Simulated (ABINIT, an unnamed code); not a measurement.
## TePb (Fm-3m): response to strain, field and displacements

Wanted: the second derivatives of the energy of TePb (Fm-3m) by strain, field and displacement.

Calculated with ABINIT 10.8.3; DFT LDA, scalar-relativistic, plane waves, JTH PAW pseudopotentials.

**What experiment says.**

For PbTe, rocksalt (melt-grown single-crystal fragment, about 42 um across, 125 K), “Correlated local dipoles in PbTe” (2017, arxiv:1709.02863) gives, by single-crystal x-ray diffraction: lattice constant a (cubic lattice constant a at 125 K) 6.4397 ± 0.0001 Å.

“Lattice Properties of PbX (X = S, Se, Te): Experimental Studies and ab initio Calculations Including Spin-Orbit Effects” (2008, arxiv:0808.3152) quotes from earlier work for PbTe, rock salt (bulk crystal, 5 K): infrared mode (TO at Gamma) 18 cm⁻¹ [soft, strongly anharmonic mode near a ferroelectric instability].

Most raw output is cut from this account.

### 1. The structure

The structure is cubic, space group Fm-3m (No. 225). The conventional cell has a = 6.381 Å, b = 6.381 Å, c = 6.381 Å, α = 90.00°, β = 90.00°, γ = 90.00°. Nearest to Te lie 6 Pb at 3.19 Å. Pb has 6 Te at 3.19 Å nearest. Farther neighbours and most contacts between anions are not listed.

### 2. Relaxation

The harmonic expansion needs vanishing forces, and a free crystal bears no stress, so cell and atoms are brought to rest. Stress is more sensitive to the basis than forces are: the last 3 Ha under the cutoff are smoothed with ecutsm.

The starting cell comes from a relaxation made beforehand in the unnamed code (LDA, PAW).

relax.abi reads:

```
# relaxation
ionmov 2
optcell 2
dilatmx 1.08
ntime 40
tolmxf 1.0d-05
tolvrs 1.0d-14
prtwf 0
prtden 0
chksymtnons 0

# basis, mesh and filling
ecut 24.0
ecutsm 3.0
pawecutdg 48.0
ngkpt 8 8 8
nshiftk 1
shiftk 0.0 0.0 0.0
istwfk *1
occopt 1
nband 10
nstep 100
diemac 9.0
prtebands 0
prtgsr 0

# cell and atoms
acell 8.526683879 8.526683879 8.526683879
rprim 
    -0.7071067812 0.0 0.7071067812
    0.0 0.7071067812 0.7071067812
    -0.7071067812 0.7071067812 0.0
ntypat 2
znucl 52 82
natom 2
typat 1 2
xred 
    0.5 0.5 0.5
    0.0 0.0 0.0
pp_dirpath "./pseudo"
pseudos "Te.xml, Pb.xml"
```

On the command line:

```
$ OMP_NUM_THREADS=1 mpirun -n 4 abinit relax.abi > relax.log
```

Little changed from the start: no atom moved by 0.005 Å and no cell edge by 0.1 %.

This step gave:

```yaml
volume_per_atom: 32.46 Å³
pressure: 2.27e-5 GPa
```

### 3. Self-consistent run for the response

First-order wavefunctions inherit every error of the ground state, hence the very tight tolvrs. The mesh is shifted off Γ, since shifted meshes converge sums over the zone faster. ecutsm smooths the kinetic energy at the cutoff, which the strain response needs since the basis changes with the cell.

gs.abi reads:

```
# ground state
tolvrs 1.0d-16
prtden 1
prtwf 1

# basis, mesh and filling
ecut 24.0
ecutsm 3.0
pawecutdg 48.0
ngkpt 6 6 6
nshiftk 4
shiftk 
    0.5 0.5 0.5
    0.5 0.0 0.0
    0.0 0.5 0.0
    0.0 0.0 0.5
istwfk *1
occopt 1
nband 10
nstep 100
diemac 9.0
prtebands 0
prtgsr 0

# cell and atoms
acell 8.52513835 8.52513835 8.52513835
rprim 
    -0.7071067812 0.0 0.7071067812
    0.0 0.7071067812 0.7071067812
    -0.7071067812 0.7071067812 0.0
ntypat 2
znucl 52 82
natom 2
typat 1 2
xred 
    0.5 0.5 0.5
    0.0 0.0 0.0
pp_dirpath "./pseudo"
pseudos "Te.xml, Pb.xml"
```

On the command line:

```
$ OMP_NUM_THREADS=1 mpirun -n 4 abinit gs.abi > gs.log
```

This step gave:

* pressure: -0.02509 GPa

The cell stands at -0.025 GPa, close enough for phonons.

### 4. The gap at rest

Empty bands on the ground state's density check that the gap assumed so far is there in this cell.

gap.abi reads:

```
# empty bands on the ground state's density
iscf -2
getden_filepath "gso_DEN"
tolwfr 1.0d-12
nbdbuf 2
prtwf 0

# basis, mesh and filling
ecut 24.0
ecutsm 3.0
pawecutdg 48.0
ngkpt 8 8 8
nshiftk 1
shiftk 0.0 0.0 0.0
istwfk *1
occopt 1
nband 14
nstep 100
diemac 9.0
prtebands 0
prtgsr 0

# cell and atoms
acell 8.52513835 8.52513835 8.52513835
rprim 
    -0.7071067812 0.0 0.7071067812
    0.0 0.7071067812 0.7071067812
    -0.7071067812 0.7071067812 0.0
ntypat 2
znucl 52 82
natom 2
typat 1 2
xred 
    0.5 0.5 0.5
    0.0 0.0 0.0
pp_dirpath "./pseudo"
pseudos "Te.xml, Pb.xml"
```

On the command line:

```
$ OMP_NUM_THREADS=1 mpirun -n 4 abinit gap.abi > gap.log
```

Numbers from this step:

```yaml
gap_on_the_k_mesh: 0.5459 eV
```

In this cell the gap on the mesh is 0.55 eV, direct, so fixed occupations hold.

### 5. Zone-centre response

The derivative of the wavefunctions by k comes first, since the response to a field is built on it; then the field and the displacements that symmetry doesn't supply are solved at q = 0. Strain perturbations add the elastic tensor; with an inversion centre the piezoelectric one vanishes.

It reads the wavefunctions written in step 3.

dfpt_gamma.abi reads:

```
ndtset 2

# common to the responses
getwfk_filepath "gso_WFK"
kptopt 2
nqpt 1
qpt 0.0 0.0 0.0
asr 0
chneut 0

# d/dk
rfelfd1 2
rfdir1 1 1 1
iscf1 -3
tolwfr1 1.0d-20

# displacements, field, strain
rfphon2 1
rfatpol2 1 2
rfdir2 1 1 1
rfelfd2 3
getddk2 1
rfstrs2 3
tolvrs2 1.0d-10
prtwf2 0

# basis, mesh and filling
ecut 24.0
ecutsm 3.0
pawecutdg 48.0
ngkpt 6 6 6
nshiftk 4
shiftk 
    0.5 0.5 0.5
    0.5 0.0 0.0
    0.0 0.5 0.0
    0.0 0.0 0.5
istwfk *1
occopt 1
nband 10
nstep 100
diemac 9.0
prtebands 0
prtgsr 0

# cell and atoms
acell 8.52513835 8.52513835 8.52513835
rprim 
    -0.7071067812 0.0 0.7071067812
    0.0 0.7071067812 0.7071067812
    -0.7071067812 0.7071067812 0.0
ntypat 2
znucl 52 82
natom 2
typat 1 2
xred 
    0.5 0.5 0.5
    0.0 0.0 0.0
pp_dirpath "./pseudo"
pseudos "Te.xml, Pb.xml"
```

On the command line:

```
$ OMP_NUM_THREADS=1 mpirun -n 4 abinit dfpt_gamma.abi > dfpt_gamma.log
```

This step gave:

```yaml
miss_of_the_charge_sum_rule: 0.02696 e
largest_acoustic_frequency_at_the_zone_centre_before_the_sum_rule: -5.67 cm⁻¹
highest_optical_zone_centre_mode_no_lo_to_term: 46.16 cm⁻¹
lowest_optical_zone_centre_mode: 46.16 cm⁻¹
mean_high_frequency_dielectric_constant: 33.45
largest_born_charge_in_size_third_of_the_trace: 6.031 e
```

Born charge (rows field, columns displacement), before the sum rule (e), principal values of the symmetric part by kind of site:

```
atom  atoms with these values    low  middle   high   mean
 Te1                        1  -6.00   -6.00  -6.00  -6.00
 Pb2                        1   6.03    6.03   6.03   6.03
```

In full for Pb2:

```
6.03 0.00 0.00
0.00 6.03 0.00
0.00 0.00 6.03
```

High-frequency dielectric tensor:

```
33.45  0.00  0.00
 0.00 33.45  0.00
 0.00  0.00 33.45
```

The acoustic modes at Γ come out as far as 5.7 cm⁻¹ from zero, where they should vanish, a small numerical error; the Born charges miss their sum rule by 0.027 e, which is fair.

### 6. Zone-centre analysis

anaddb reads the merged derivatives, imposes the acoustic sum rule and charge neutrality, and adds the LO-TO term along chosen directions. Relaxed-ion constants follow from the clamped ones, the internal strain and the force constants.

anaddb.abi reads:

```
ddb_filepath "gamma_DDB"
output_file "anaddb.abo"
outdata_prefix "anaddb"
asr 1
chneut 1
enunit 2
eivec 1
nph1l 1
qph1l 0.0 0.0 0.0 1.0
dieflag 3
nph2l 3
qph2l 
    1.0 0.0 0.0 0.0
    0.0 0.0 1.0 0.0
    1.0 1.0 1.0 0.0
elaflag 3
instrflag 1
```

mrgddb.in reads:

```
gamma_DDB
merged
1
dfpt_gammao_DS2_DDB
```

On the command line:

```
$ mrgddb < mrgddb.in > mrgddb.log
$ OMP_NUM_THREADS=1 anaddb anaddb.abi > anaddb.log
```

Numbers from this step:

```
highest optical zone-centre mode (no LO-TO term) : 46.58 cm⁻¹
lowest optical zone-centre mode                  : 46.58 cm⁻¹
mean static dielectric constant                  : 193.6
highest mode moved by the LO-TO term             : 112.1 cm⁻¹
```

No LO-TO term; unit eigenvectors of the mass-weighted matrix, from anaddb's displacements. The modes at Γ (shares of kinetic energy by element, %):

```
mode  frequency (cm⁻¹)  symmetry  Te %  Pb %
   1               0.0  acoustic    38    62
   2               0.0  acoustic    38    62
   3               0.0  acoustic    38    62
   4              46.6       T1u    62    38
   5              46.6       T1u    62    38
   6              46.6       T1u    62    38
```

Displacements in mode 4 (46.6 cm⁻¹), the largest set to 1:
```
Te1  0.00  0.00  1.00
Pb2  0.00  0.00 -0.62
```

Trace of the oscillator strength, degenerate modes summed. Lines of the infrared spectrum (strongest = 100):

```
position (cm⁻¹)  lines merged  IR intensity, relative
             47             3                     100
```

Static dielectric tensor (ions relaxed, fixed cell):

```
193.6   0.0   0.0
  0.0 193.6   0.0
  0.0   0.0 193.6
```

C, clamped ions (GPa):

```
137.8   4.1   4.1   0.0   0.0   0.0
  4.1 137.8   4.1   0.0   0.0   0.0
  4.1   4.1 137.8   0.0   0.0   0.0
  0.0   0.0   0.0  16.0   0.0   0.0
  0.0   0.0   0.0   0.0  16.0   0.0
  0.0   0.0   0.0   0.0   0.0  16.0
```

C, relaxed ions (GPa):

```
137.8   4.1   4.1   0.0   0.0   0.0
  4.1 137.8   4.1   0.0   0.0   0.0
  4.1   4.1 137.8   0.0   0.0   0.0
  0.0   0.0   0.0  16.0   0.0   0.0
  0.0   0.0   0.0   0.0  16.0   0.0
  0.0   0.0   0.0   0.0   0.0  16.0
```

The rule also moves an optical mode by 0.4 cm⁻¹.

### 7. Sum rules set otherwise (asr 0)

Without the rule the raw error of the acoustic modes shows.

Changes to anaddb.abi since step 6:

```diff
@@ -3,4 +3,4 @@
 outdata_prefix "anaddb"
-asr 1
-chneut 1
+asr 0
+chneut 0
 enunit 2
```

mrgddb.in is that of step 6.

Numbers from this step:

```yaml
highest_optical_zone_centre_mode_no_lo_to_term: 46.16 cm⁻¹
lowest_optical_zone_centre_mode: 46.16 cm⁻¹
mean_static_dielectric_constant: 196.3
```

Zone-centre frequencies as printed; negative means imaginary. Modes:

```
mode  frequency (cm⁻¹)
   1             -5.67
   2             -5.67
   3             -5.67
   4             46.16
   5             46.16
   6             46.16
```

### 8. Finite strains in the unnamed code

Finite strains of the cell give the same constants by another road.

This step: DFT LDA, scalar-relativistic, plane waves, PAW (unnamed code).

input.yaml reads:

```yaml
crystal:
  lattice:
    - [-3.1899771396, 0.0, 3.1899771396]
    - [0.0, 3.1899771396, 3.1899771396]
    - [-3.1899771396, 3.1899771396, 0.0]
  atoms:
    - { symbol: Te, position: [0.5, 0.5, 0.5] }
    - { symbol: Pb, position: [0.0, 0.0, 0.0] }
kpoints:
  mp_grid: { grid: [8, 8, 8] }
hamiltonian:
  xc: lda
scf:
  occupations: { method: fixed }
output:
  forces: true
  stress: true
  eigenvalues: true
elastic:
  mode: relaxed_ion
```

On the command line:

```
$ dft run input.yaml --threads 4 --pin off --max-ram 8192MiB --backend cpu --events-out ev --progress --plain --runs-dir out
```

The job ended after 11 s (4 threads; peak memory 0.43 GiB; 40 s of CPU time).

Numbers from this step:

| Property | Result |
| --- | --- |
| pressure | 0.008703 GPa |
| gap on the k-mesh | 0.5695 eV |

The Voigt bulk modulus by finite strains is 48.88 GPa.

### 9. Side by side

The two runs side by side. Further quantities:

```
 quantity  ABINIT  unnamed
C11 (GPa)   137.8     137
C12 (GPa)    4.07    4.81
C13 (GPa)    4.07    4.81
C22 (GPa)   137.8     137
C23 (GPa)    4.07    4.81
C33 (GPa)   137.8     137
C44 (GPa)   16.02   15.77
C55 (GPa)   16.02   15.77
C66 (GPa)   16.02   15.77
```

### 10. What came out

```
space group after relaxation                                           : Fm-3m
volume per atom                                                        : 32.5 Å³
highest optical zone-centre mode (no LO-TO term)                       : 46.6 cm⁻¹
highest mode moved by the LO-TO term                                   : 112.1 cm⁻¹
mean high-frequency dielectric constant                                : 33.4
largest Born charge in size (third of the trace)                       : 6.03 e
mean static dielectric constant                                        : 193.6
C11, C33, C44, C12 (relaxed ions)                                      : 137.8, 137.8, 16.02, 4.07 GPa
imaginary optical modes at the zone centre (no q mesh in this session) : none
```

TePb (Fm-3m) has a bulk modulus of 48.64 GPa (Voigt mean, relaxed ions). With an inversion centre the piezoelectric tensor vanishes by symmetry. At the LDA level the optical modes of TePb (Fm-3m) at the zone centre (no LO-TO term) lie at 47 cm⁻¹. Along the directions run, the highest mode that the macroscopic field moves lies at 112 cm⁻¹. Lattice motion raises the mean dielectric constant from 33.45 to 193.6. Clamped and relaxed constants agree within 0.5 GPa. Strain response and finite strains agree within 0.5 % of the largest constant. The Born charge of Pb is 6.031 e against a formal charge of +2: displacements drive charge along the bonds, a mark of mixed ionic and covalent bonding and of large LO-TO splittings. The Lyddane-Sachs-Teller relation holds: (ωLO/ωTO)² is 5.79 and ε₀/ε∞ is 5.79. These are harmonic frequencies at zero temperature: anharmonic shifts and linewidths and thermal expansion are left out. Spin-orbit coupling is left out, which can matter for the heavy elements here.

Computed beside measured:

| quantity | measured | LDA JTH, ABINIT |
| --- | --- | --- |
| lattice constant a (Å) | 6.4397 | 6.380 (-0.9 %) |
| infrared mode, TO at Gamma (cm⁻¹) | 18 | 47 (+158.9 %) |

Measured values from arxiv:1709.02863 (2017) and arxiv:0808.3152 (2008).

How well it matches: The lattice constant a is off by -0.9 %: fair agreement. The infrared mode is off by +158.9 %: a clear miss. The grades are ours: good and fair within 0.7 and 1.5 % for the lattice constant a and 3 and 7 % for the infrared mode. For lattice constants and infrared mode the calculation has a static lattice, without zero-point motion or thermal expansion (measured at up to 125 K).

[Host names and launcher messages were left out of these logs when they were recorded.]

[Logs are printed without paths, hosts, clocks, repeated set-up lines and the standing remarks that a program may print on its own settings, such as how far it seeks lower states.]

[Hosts, paths, dates, database ids (printed as entryN), source tags and the programs' standing remarks are cut or masked in the printed files.]
